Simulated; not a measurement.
**Mg_i (void) (0) in a 126-atom cell of Si3N4 (P6_3/m)**

One charge state (0) of a interstitial in Si3N4 (P6_3/m), run in a cell of 126 host atoms with 1 Mg put in.

Method: plane-wave PAW DFT, PBEsol; relaxation and single points of a defect supercell.

## 1. The starting structure

The cell holds 127 atoms: 54 Si, 72 N and 1 Mg. Cell: a = 13.206 Å, b = 13.206 Å, c = 8.731 Å, α = 90.0°, β = 90.0°, γ = 120.0°. It derives from Si3N4 (space group P6_3/m). Nearest the centre at fractional (0.000, 1.000, 0.667): Mg127 at 0.00 Å, N117 at 2.52 Å, N121 at 2.52 Å, N112 at 2.52 Å, N76 at 2.52 Å, N69 at 2.52 Å, N84 at 2.52 Å, Si102 at 2.79 Å.

Screening for the image-charge correction: ε∞ = (4.29, 4.29, 4.37), ε0 = (8.29, 8.29, 8.25), from a response run on this crystal (DFPT, PBEsol) at that run's own cell.

The cell's shortest repeat is 8.7 Å.

## 2. Relaxation, PBEsol

Random displacements of about 0.05 Å break the site symmetry at the start, so that the relaxation can reach a distorted minimum if there is one. Forces are taken at one point at (¼, ¼, ¼).

File q0.relax/input.yaml:

```yaml
crystal:
  lattice:
    - [11.43668588, 6.60297367, 0.0]
    - [-11.43668588, 6.60297367, 0.0]
    - [0.0, 0.0, 8.73076733]
  atoms:
    - { symbol: Si, position: [0.01950046, 0.80655545, 0.25] }
    - { symbol: Si, position: [0.3528338, 0.47322211, 0.25] }
    - { symbol: Si, position: [0.68616713, 0.13988878, 0.25] }
    - { symbol: Si, position: [0.21294502, 0.01950046, 0.08333333] }
    - { symbol: Si, position: [0.54627835, 0.68616713, 0.08333333] }
    - { symbol: Si, position: [0.87961168, 0.3528338, 0.08333333] }
    - { symbol: Si, position: [0.13988878, 0.45372165, 0.08333333] }
    - { symbol: Si, position: [0.47322211, 0.12038832, 0.08333333] }
    - { symbol: Si, position: [0.80655545, 0.78705498, 0.08333333] }
    - { symbol: Si, position: [0.19344455, 0.21294502, 0.25] }
    - { symbol: Si, position: [0.52677789, 0.87961168, 0.25] }
    - { symbol: Si, position: [0.86011122, 0.54627835, 0.25] }
    - { symbol: Si, position: [0.12038832, 0.6471662, 0.25] }
    - { symbol: Si, position: [0.45372165, 0.31383287, 0.25] }
    - { symbol: Si, position: [0.78705498, 0.98049954, 0.25] }
    - { symbol: Si, position: [0.31383287, 0.86011122, 0.08333333] }
    - { symbol: Si, position: [0.6471662, 0.52677789, 0.08333333] }
    - { symbol: Si, position: [0.98049954, 0.19344455, 0.08333333] }
    - { symbol: "N", position: [0.0, 0.66666667, 0.25] }
    - { symbol: "N", position: [0.33333333, 0.33333333, 0.25] }
    - { symbol: "N", position: [0.66666667, 0.0, 0.25] }
    - { symbol: "N", position: [0.0, 0.33333333, 0.08333333] }
    - { symbol: "N", position: [0.33333333, 0.0, 0.08333333] }
    - { symbol: "N", position: [0.66666667, 0.66666667, 0.08333333] }
    - { symbol: "N", position: [0.21345843, 0.45653274, 0.25] }
    - { symbol: "N", position: [0.54679176, 0.12319941, 0.25] }
    - { symbol: "N", position: [0.8801251, 0.78986608, 0.25] }
    - { symbol: "N", position: [0.09025902, 0.8801251, 0.08333333] }
    - { symbol: "N", position: [0.42359235, 0.54679176, 0.08333333] }
    - { symbol: "N", position: [0.75692569, 0.21345843, 0.08333333] }
    - { symbol: "N", position: [0.12319941, 0.57640765, 0.08333333] }
    - { symbol: "N", position: [0.45653274, 0.24307431, 0.08333333] }
    - { symbol: "N", position: [0.78986608, 0.90974098, 0.08333333] }
    - { symbol: "N", position: [0.21013392, 0.09025902, 0.25] }
    - { symbol: "N", position: [0.54346726, 0.75692569, 0.25] }
    - { symbol: "N", position: [0.87680059, 0.42359235, 0.25] }
    - { symbol: "N", position: [0.1198749, 0.21013392, 0.08333333] }
    - { symbol: "N", position: [0.45320824, 0.87680059, 0.08333333] }
    - { symbol: "N", position: [0.78654157, 0.54346726, 0.08333333] }
    - { symbol: "N", position: [0.24307431, 0.78654157, 0.25] }
    - { symbol: "N", position: [0.57640765, 0.45320824, 0.25] }
    - { symbol: "N", position: [0.90974098, 0.1198749, 0.25] }
    - { symbol: Si, position: [0.01950046, 0.80655545, 0.58333333] }
    - { symbol: Si, position: [0.3528338, 0.47322211, 0.58333333] }
    - { symbol: Si, position: [0.68616713, 0.13988878, 0.58333333] }
    - { symbol: Si, position: [0.21294502, 0.01950046, 0.41666667] }
    - { symbol: Si, position: [0.54627835, 0.68616713, 0.41666667] }
    - { symbol: Si, position: [0.87961168, 0.3528338, 0.41666667] }
    - { symbol: Si, position: [0.13988878, 0.45372165, 0.41666667] }
    - { symbol: Si, position: [0.47322211, 0.12038832, 0.41666667] }
    - { symbol: Si, position: [0.80655545, 0.78705498, 0.41666667] }
    - { symbol: Si, position: [0.19344455, 0.21294502, 0.58333333] }
    - { symbol: Si, position: [0.52677789, 0.87961168, 0.58333333] }
    - { symbol: Si, position: [0.86011122, 0.54627835, 0.58333333] }
    - { symbol: Si, position: [0.12038832, 0.6471662, 0.58333333] }
    - { symbol: Si, position: [0.45372165, 0.31383287, 0.58333333] }
    - { symbol: Si, position: [0.78705498, 0.98049954, 0.58333333] }
    - { symbol: Si, position: [0.31383287, 0.86011122, 0.41666667] }
    - { symbol: Si, position: [0.6471662, 0.52677789, 0.41666667] }
    - { symbol: Si, position: [0.98049954, 0.19344455, 0.41666667] }
    - { symbol: "N", position: [0.0, 0.66666667, 0.58333333] }
    - { symbol: "N", position: [0.33333333, 0.33333333, 0.58333333] }
    - { symbol: "N", position: [0.66666667, 0.0, 0.58333333] }
    - { symbol: "N", position: [0.0, 0.33333333, 0.41666667] }
    - { symbol: "N", position: [0.33333333, 0.0, 0.41666667] }
    - { symbol: "N", position: [0.66666667, 0.66666667, 0.41666667] }
    - { symbol: "N", position: [0.21345843, 0.45653274, 0.58333333] }
    - { symbol: "N", position: [0.54679176, 0.12319941, 0.58333333] }
    - { symbol: "N", position: [0.8801251, 0.78986608, 0.58333333] }
    - { symbol: "N", position: [0.09025902, 0.8801251, 0.41666667] }
    - { symbol: "N", position: [0.42359235, 0.54679176, 0.41666667] }
    - { symbol: "N", position: [0.75692569, 0.21345843, 0.41666667] }
    - { symbol: "N", position: [0.12319941, 0.57640765, 0.41666667] }
    - { symbol: "N", position: [0.45653274, 0.24307431, 0.41666667] }
    - { symbol: "N", position: [0.78986608, 0.90974098, 0.41666667] }
    - { symbol: "N", position: [0.21013392, 0.09025902, 0.58333333] }
    - { symbol: "N", position: [0.54346726, 0.75692569, 0.58333333] }
    - { symbol: "N", position: [0.87680059, 0.42359235, 0.58333333] }
    - { symbol: "N", position: [0.1198749, 0.21013392, 0.41666667] }
    - { symbol: "N", position: [0.45320824, 0.87680059, 0.41666667] }
    - { symbol: "N", position: [0.78654157, 0.54346726, 0.41666667] }
    - { symbol: "N", position: [0.24307431, 0.78654157, 0.58333333] }
    - { symbol: "N", position: [0.57640765, 0.45320824, 0.58333333] }
    - { symbol: "N", position: [0.90974098, 0.1198749, 0.58333333] }
    - { symbol: Si, position: [0.01950046, 0.80655545, 0.91666667] }
    - { symbol: Si, position: [0.3528338, 0.47322211, 0.91666667] }
    - { symbol: Si, position: [0.68616713, 0.13988878, 0.91666667] }
    - { symbol: Si, position: [0.21294502, 0.01950046, 0.75] }
    - { symbol: Si, position: [0.54627835, 0.68616713, 0.75] }
    - { symbol: Si, position: [0.87961168, 0.3528338, 0.75] }
    - { symbol: Si, position: [0.13988878, 0.45372165, 0.75] }
    - { symbol: Si, position: [0.47322211, 0.12038832, 0.75] }
    - { symbol: Si, position: [0.80655545, 0.78705498, 0.75] }
    - { symbol: Si, position: [0.19344455, 0.21294502, 0.91666667] }
    - { symbol: Si, position: [0.52677789, 0.87961168, 0.91666667] }
    - { symbol: Si, position: [0.86011122, 0.54627835, 0.91666667] }
    - { symbol: Si, position: [0.12038832, 0.6471662, 0.91666667] }
    - { symbol: Si, position: [0.45372165, 0.31383287, 0.91666667] }
    - { symbol: Si, position: [0.78705498, 0.98049954, 0.91666667] }
    - { symbol: Si, position: [0.31383287, 0.86011122, 0.75] }
    - { symbol: Si, position: [0.6471662, 0.52677789, 0.75] }
    - { symbol: Si, position: [0.98049954, 0.19344455, 0.75] }
    - { symbol: "N", position: [0.0, 0.66666667, 0.91666667] }
    - { symbol: "N", position: [0.33333333, 0.33333333, 0.91666667] }
    - { symbol: "N", position: [0.66666667, 0.0, 0.91666667] }
    - { symbol: "N", position: [0.0, 0.33333333, 0.75] }
    - { symbol: "N", position: [0.33333333, 0.0, 0.75] }
    - { symbol: "N", position: [0.66666667, 0.66666667, 0.75] }
    - { symbol: "N", position: [0.21345843, 0.45653274, 0.91666667] }
    - { symbol: "N", position: [0.54679176, 0.12319941, 0.91666667] }
    - { symbol: "N", position: [0.8801251, 0.78986608, 0.91666667] }
    - { symbol: "N", position: [0.09025902, 0.8801251, 0.75] }
    - { symbol: "N", position: [0.42359235, 0.54679176, 0.75] }
    - { symbol: "N", position: [0.75692569, 0.21345843, 0.75] }
    - { symbol: "N", position: [0.12319941, 0.57640765, 0.75] }
    - { symbol: "N", position: [0.45653274, 0.24307431, 0.75] }
    - { symbol: "N", position: [0.78986608, 0.90974098, 0.75] }
    - { symbol: "N", position: [0.21013392, 0.09025902, 0.91666667] }
    - { symbol: "N", position: [0.54346726, 0.75692569, 0.91666667] }
    - { symbol: "N", position: [0.87680059, 0.42359235, 0.91666667] }
    - { symbol: "N", position: [0.1198749, 0.21013392, 0.75] }
    - { symbol: "N", position: [0.45320824, 0.87680059, 0.75] }
    - { symbol: "N", position: [0.78654157, 0.54346726, 0.75] }
    - { symbol: "N", position: [0.24307431, 0.78654157, 0.91666667] }
    - { symbol: "N", position: [0.57640765, 0.45320824, 0.91666667] }
    - { symbol: "N", position: [0.90974098, 0.1198749, 0.91666667] }
    - { symbol: Mg, position: [0.0, 1.0, 0.666667] }
  host:
    repeats: [1, 1, 3]
    atoms:
      - { symbol: Si, position: [0.01950046, 0.80655545, 0.75] }
      - { symbol: Si, position: [0.3528338, 0.47322211, 0.75] }
      # ... 40 more atoms of the perfect host
basis:
  ecutwfc: 420
  xc_grid: 2
hamiltonian:
  xc: pbesol
  pseudopotentials: { kind: paw, paw: { folder: soft_1 }, xc_functional: pbe }
kpoints:
  mp_grid: { grid: [1, 1, 1], shift: [0.25, 0.25, 0.25] }
scf:
  occupations: { method: fixed }
  max_iter: 80
output:
  forces: true
  charged_corrections:
    epsilon: [4.29, 4.29, 4.37]
    static_epsilon: [8.29, 8.29, 8.25]
    defect_position: [0.0, 1.0, 0.666667]
relax:
  f_tol: 0.02
  max_steps: 80
  random_displacement: { amplitude: 0.05, seed: 655 }
checkpoint:
  write: "../q0.relax.run"
  compress: false
  write_wavefunctions: true
  write_every: 100000
```

Run with:

```bash
dft run input.yaml --threads 4 --pin off --max-ram 15073MiB --backend cpu --events-out ev --progress --plain --runs-dir out
```

Numbers of over 12 decimals in the logs are rounded to 6 here.

The program printed:

```text
[... repeated set-up lines and file paths are left out, and long positions are rounded to six places ...]
Engine: dft, aarch64-unknown-linux-gnu
Pseudopotentials: kind: paw
Pseudopotential: Si, paw, valence charge 4, recommended cutoff 420 eV (normal), soft_1/Si.paw
Pseudopotential: N, paw, valence charge 5, recommended cutoff 420 eV (normal), soft_1/N.paw
Pseudopotential: Mg, paw, valence charge 10, recommended cutoff 420 eV (normal), soft_1/Mg.paw
Functional definition: PBEsol
  exchange = pbesol_x
  correlation = pbesol_c
Crystal: 127 atoms, lattice volume = 1318.628 Å³
Basis set: ecut = 420 eV, 25805 PW (Γ), exchange–correlation on 180×180×120 points (8 copies of the dense FFT grid, shifted against one another)
Bands: 420, of which v1, the nominal top of the filled ones, is band 293 counted from 1 (292 counted from 0)
Symmetry: 1 space group operations
k-points: 1
Non-local potential: Si, projectors of the file, l = 0: 2, l = 1: 2, l = 2: 1
Non-local potential: N, projectors of the file, l = 0: 2, l = 1: 2, l = 2: 1
Non-local potential: Mg, projectors of the file, l = 0: 3, l = 1: 2, l = 2: 1
PAW form: soft (Blöchl's): semilocal exchange-correlation on the pseudo side does not see the compensation charge
PAW frozen core: Si, regenerated for the run's functional, and the local potential with it (the file was generated under x = pbe(κ = 0.804, μ = 0.219515), c = pbe(β = 0.066725))
PAW frozen core: N, regenerated for the run's functional, and the local potential with it (the file was generated under x = pbe(κ = 0.804, μ = 0.219515), c = pbe(β = 0.066725))
PAW frozen core: Mg, regenerated for the run's functional, and the local potential with it (the file was generated under x = pbe(κ = 0.804, μ = 0.219515), c = pbe(β = 0.066725))
PAW one-centre angular grid: Si, 110 points (default); XC on 64 Gauss nodes
PAW one-centre angular grid: N, 110 points (default); XC on 64 Gauss nodes
PAW one-centre angular grid: Mg, 110 points (default); XC on 64 Gauss nodes
Initial density: superposition of atomic densities (chi_scale 0.1, normalization cell, long waves kept (reshape's long-wave potential 0.46 eV rms))
Initial wavefunctions: pseudopotential atomic-orbital guess
Functional: x = pbesol(κ = 0.804, μ = 0.123457), c = pbesol(β = 0.046)
SCF iter   1: F=—  HF=-62963.262989 eV  |F-HF|=—  |Δ(HF+E_count)|=         —  Δρ=1.47e-1  dr2=3.04e2  ethr=3.10e-3  ⟨swp⟩=7.0  Hψ=1667  notcnv=0  defer=119
preconditioner: auto → Resta (q_TF=auto, 2.383 Å⁻¹)  ε∞=3.6  [insulator: Δε(μ)=1.623 eV  Ē_g=15.288 eV  n_scr=282 (ndim 8)  ℏωp=24.6 eV  f_vac=0.009  ε∞_Penn≈3.6]
SCF iter   2: F=—  HF=-62871.093870 eV  |F-HF|=—  |Δ(HF+E_count)|=    9.22e1  Δρ=4.85e-2  dr2=1.98e1  ethr=3.10e-3  ⟨swp⟩=4.0  Hψ=954  notcnv=0  defer=122
SCF iter   3: F=—  HF=-62867.207034 eV  |F-HF|=—  |Δ(HF+E_count)|=    3.89e0  Δρ=2.33e-2  dr2=4.06e0  ethr=3.10e-3  ⟨swp⟩=3.0  Hψ=738  notcnv=0  defer=125
SCF iter   4: F=—  HF=-62866.589157 eV  |F-HF|=—  |Δ(HF+E_count)|=   6.18e-1  Δρ=2.48e-3  dr2=9.70e-2  ethr=6.93e-4  ⟨swp⟩=2.0  Hψ=433  notcnv=0  defer=125
SCF iter   5: F=—  HF=-62866.625142 eV  |F-HF|=—  |Δ(HF+E_count)|=   3.60e-2  Δρ=1.51e-3  dr2=3.28e-2  ethr=1.66e-5  ⟨swp⟩=4.0  Hψ=595  notcnv=0  defer=125
SCF iter   6: F=—  HF=-62866.628359 eV  |F-HF|=—  |Δ(HF+E_count)|=   3.22e-3  Δρ=4.73e-4  dr2=4.42e-3  ethr=5.60e-6  ⟨swp⟩=3.0  Hψ=554  notcnv=0  defer=125
SCF iter   7: F=—  HF=-62866.631138 eV  |F-HF|=—  |Δ(HF+E_count)|=   2.78e-3  Δρ=2.26e-4  dr2=1.27e-3  ethr=7.54e-7  ⟨swp⟩=2.0  Hψ=714  notcnv=0  defer=125
SCF iter   8: F=—  HF=-62866.631466 eV  |F-HF|=—  |Δ(HF+E_count)|=   3.28e-4  Δρ=9.47e-5  dr2=2.04e-4  ethr=2.17e-7  ⟨swp⟩=3.0  Hψ=590  notcnv=0  defer=125
SCF iter   9: F=—  HF=-62866.631601 eV  |F-HF|=—  |Δ(HF+E_count)|=   1.34e-4  Δρ=3.02e-5  dr2=1.85e-5  ethr=3.49e-8  ⟨swp⟩=3.0  Hψ=591  notcnv=0  defer=125
SCF iter  10: F=-62866.631635 eV  HF=-62866.631635 eV  |F-HF|=6.56e-7  |Δ(HF+E_count)|=   3.48e-5  Δρ=1.84e-5  dr2=4.87e-6  ethr=1.71e-9  ⟨swp⟩=5.0  Hψ=1205  notcnv=0
SCF 1 converged in 10 iterations: F = -62866.631635 eV  dr2 = 4.87e-6
  greatest PAW one-centre occupation: 1.000 electrons in one spin orbital (limit 2), on the Mg atom at site 126 (counted from 0), in its partial waves of l = 0
relax step   1: F+E_penalty+E_count = -62866.63163475 eV  Δ(F+E_penalty+E_count) = +0.000e0 eV  max|allowed force component| = 3.068e0 eV/Å  Δτ_max = 0.0000 Å  (10 SCF iters, dr2 threshold 1.00e-5 eV, accepted)
[... the SCF cycles and remarks between the steps are left out from here to the last step ...]
relax step   2: F+E_penalty+E_count = -62869.88936245 eV  Δ(F+E_penalty+E_count) = -3.258e0 eV  max|allowed force component| = 2.031e0 eV/Å  Δτ_max = 0.0657 Å  (5 SCF iters, dr2 threshold 1.00e-4 eV, accepted)
relax step   3: F+E_penalty+E_count = -62871.73443330 eV  Δ(F+E_penalty+E_count) = -1.845e0 eV  max|allowed force component| = 2.638e-1 eV/Å  Δτ_max = 0.2000 Å  (6 SCF iters, dr2 threshold 1.00e-4 eV, accepted)
relax step   4: F+E_penalty+E_count = -62871.77557828 eV  Δ(F+E_penalty+E_count) = -4.114e-2 eV  max|allowed force component| = 3.217e-2 eV/Å  Δτ_max = 0.0151 Å  (5 SCF iters, dr2 threshold 4.35e-6 eV, accepted)
relax step   5: F+E_penalty+E_count = -62871.77620629 eV  Δ(F+E_penalty+E_count) = -6.280e-4 eV  max|allowed force component| = 3.383e-2 eV/Å  Δτ_max = 0.0718 Å  (8 SCF iters, accepted)
SCF iter   1: F=—  HF=-62871.779477 eV  |F-HF|=—  |Δ(HF+E_count)|=         —  Δρ=6.56e-4  dr2=9.32e-3  ethr=1.33e-5  ⟨swp⟩=6.0  Hψ=921  notcnv=0  defer=125
SCF iter   2: F=—  HF=-62871.777753 eV  |F-HF|=—  |Δ(HF+E_count)|=   1.72e-3  Δρ=3.09e-4  dr2=8.10e-4  ethr=1.59e-6  ⟨swp⟩=2.0  Hψ=721  notcnv=0  defer=124
SCF iter   3: F=—  HF=-62871.777621 eV  |F-HF|=—  |Δ(HF+E_count)|=   1.33e-4  Δρ=1.08e-4  dr2=8.11e-5  ethr=1.38e-7  ⟨swp⟩=3.0  Hψ=591  notcnv=0  defer=124
SCF iter   4: F=—  HF=-62871.776862 eV  |F-HF|=—  |Δ(HF+E_count)|=   7.58e-4  Δρ=3.31e-5  dr2=1.38e-5  ethr=1.38e-8  ⟨swp⟩=2.0  Hψ=590  notcnv=0  defer=123
SCF iter   5: F=—  HF=-62871.776862 eV  |F-HF|=—  |Δ(HF+E_count)|=   4.80e-7  Δρ=6.53e-6  dr2=5.70e-7  ethr=2.35e-9  ⟨swp⟩=2.0  Hψ=590  notcnv=0  defer=123
SCF iter   6: F=-62871.776862 eV  HF=-62871.776862 eV  |F-HF|=2.38e-8  |Δ(HF+E_count)|=   1.48e-7  Δρ=2.40e-6  dr2=8.59e-8  ethr=1.71e-11  ⟨swp⟩=5.0  Hψ=1303  notcnv=0
SCF 6 converged in 6 iterations: F = -62871.776862 eV  dr2 = 8.59e-8
relax step   6: F+E_penalty+E_count = -62871.77686178 eV  Δ(F+E_penalty+E_count) = -6.555e-4 eV  max|allowed force component| = 5.940e-3 eV/Å  Δτ_max = 0.0234 Å  (6 SCF iters, accepted)
NSCF: frozen V_eff on 1 k-points
the band table was solved once a step of the walk had ended and its energy, with any forces and stress, was formed, with the checks that follow a solve (2121 applications of the Hamiltonian). They found nothing against the state; [...]
SCF converged after 6 iterations
Free energy (F): -62871.776862 eV
Harris-Foulkes:  -62871.776862 eV  (|F-HF|=2.38e-8)
Internal energy: -62871.776862 eV  (E = F + TS)
E sigma→0 (E₀):  -62871.776862 eV
Fermi energy:    11.748745 eV
--- Per-component energies (eV) ---
  E_band       = 259.831882
  E_kinetic    = 12028.292397
  E_local      = -19561.888294  (includes V_loc(G=0)·N_el)
  E_nonlocal   = 3870.890840
  E_hartree    = 6867.291930
  E_xc         = -7403.337451
  E_vxc        = -8170.054704  (∫ρ·V_xc dr)
  E_paw        = -36085.652951  (= ΣΔE_a)
  E_vpaw       = -1642.059004  (= ΣTr[D̂ρ^β])
  E_aug_tail   = 0.064383  (compensation charges beyond the density's cutoff)
  E_ewald      = -22591.223971
  E_core_change = 3.786255  (= ΣΔE_core)
  E_smearing   = -0.000000  (= −TS)
  E_closure    = -0.000000  (closes the sum)
  Σ components = -62871.776862   (vs F -62871.776862, Δ=0.00e0)
--- Forces (eV/Å), atoms counted from 1 ---
  atom   1  Si    -0.00029826     0.00077836    -0.00153158
  atom   2  Si     0.00100564     0.00034170     0.00068816
  [... 66 atoms left out ...]
  atom  69  N     -0.00241442    -0.00226140    -0.00112835
  [... 6 atoms left out ...]
  atom  76  N      0.00311312     0.00195485    -0.00012659
  [... 7 atoms left out ...]
  atom  84  N     -0.00103563    -0.00016353    -0.00133344
  [... 3 atoms left out ...]
  atom  88  Si    -0.00186354     0.00143087    -0.00108726
  [... 4 atoms left out ...]
  atom  93  Si     0.00287979     0.00032070     0.00052421
  [... 8 atoms left out ...]
  atom 102  Si     0.00098618    -0.00187487    -0.00143979
  [... 9 atoms left out ...]
  atom 112  N     -0.00042232    -0.00119493     0.00064255
  [... 4 atoms left out ...]
  atom 117  N     -0.00098685    -0.00098143    -0.00356961
  [... 3 atoms left out ...]
  atom 121  N      0.00190523     0.00240321    -0.00042215
  [... 5 atoms left out ...]
  atom 127  Mg     0.00084995     0.00015893     0.00212070
  max |Σ_I F_I| component: 1.21e-4 eV/Å
--- Band table (eV) ---
  k-point 0: bands = ["-64.3711", "-31.3515", "-31.3510", "-31.2995", [... 412 left out ...] "17.2671", "17.2832", "17.3155", "17.3228"]
--- Relaxed structure (6 steps of the walk, 6 accepted, 0 SCFs on fresh bases) ---
  F+E_penalty+E_count = -62871.77686178 eV   max|allowed force component| = 5.940e-3 eV/Å
  atoms:
    - { symbol: Si, position: [0.020003, 0.807287, 0.250541] }
    - { symbol: Si, position: [0.352995, 0.473282, 0.250231] }
    [... 66 atoms left out ...]
    - { symbol: N, position: [0.875959, 0.779369, 0.584169] }
    [... 6 atoms left out ...]
    - { symbol: N, position: [0.220992, 0.096939, 0.584075] }
    [... 7 atoms left out ...]
    - { symbol: N, position: [0.903528, 0.124317, 0.584171] }
    [... 3 atoms left out ...]
    - { symbol: Si, position: [0.216767, 0.020727, 0.750850] }
    [... 4 atoms left out ...]
    - { symbol: Si, position: [0.803832, 0.783441, 0.750893] }
    [... 8 atoms left out ...]
    - { symbol: Si, position: [0.979549, 0.196573, 0.750915] }
    [... 9 atoms left out ...]
    - { symbol: N, position: [0.096017, 0.876529, 0.749650] }
    [... 4 atoms left out ...]
    - { symbol: N, position: [0.780584, 0.904330, 0.749653] }
    [... 3 atoms left out ...]
    - { symbol: N, position: [0.123696, 0.219977, 0.749678] }
    [... 5 atoms left out ...]
    - { symbol: Mg, position: [-8.078560289748182e-5, 1.000206, 0.653241] }
```

Run time: 3.4 min. Hardware: 4 threads of Arm Neoverse V1, shared host; peak memory 3.1 GiB; 13 min of CPU time.

Relaxation path:

| step | energy less that of the first step (eV) | largest force component (eV/Å) |
| --- | --- | --- |
| 1 | 0.0000 | 3.0676 |
| 2 | -3.2577 | 2.0308 |
| 3 | -5.1028 | 0.2638 |
| 4 | -5.1439 | 0.0322 |
| 5 | -5.1446 | 0.0338 |
| 6 | -5.1452 | 0.0059 |

The atoms that moved most (Å, from the sites as typed, ahead of the random displacement, the mean shift of all atoms taken out):

| atom | dx | dy | dz | length |
| --- | --- | --- | --- | --- |
| N76 | 0.050 | 0.114 | 0.005 | 0.124 |
| N69 | 0.074 | -0.099 | 0.006 | 0.124 |
| N84 | -0.120 | -0.014 | 0.006 | 0.121 |
| Mg127 | -0.001 | -0.001 | -0.119 | 0.119 |
| N121 | -0.067 | 0.088 | -0.005 | 0.111 |
| N112 | 0.109 | 0.012 | -0.005 | 0.110 |
| N117 | -0.042 | -0.099 | -0.005 | 0.108 |
| Si43 | 0.050 | -0.015 | -0.004 | 0.052 |

The largest force component ends at 0.0059 eV/Å, within the tolerance of 0.02 eV/Å. The energy fell by 5.15 eV, counted from the randomly displaced start.

Neighbours of Mg127 at the end:

| atom | distance (Å) |
| --- | --- |
| N84 | 2.599 |
| N69 | 2.603 |
| N76 | 2.606 |
| N117 | 2.652 |
| N112 | 2.657 |
| N121 | 2.657 |
| Si57 | 2.809 |
| Si52 | 2.811 |
| Si43 | 2.812 |
| Si93 | 2.866 |
| Si102 | 2.867 |
| Si88 | 2.868 |

(Continued in part 2 of 2.)

[Logs are printed without paths, hosts, clocks, repeated set-up lines and the standing remarks that a program may print on its own settings, such as how far it seeks lower states.]

[Hosts, paths, dates, database ids (printed as entryN), source tags and the programs' standing remarks are cut or masked in the printed files.]

[A defect's name tells the site on which it was built; relaxed atoms can leave that site.]

[For some hosts the program warned that the k-mesh of the response run may be too coarse for force constants and the static dielectric constant; such warnings are not shown here.]
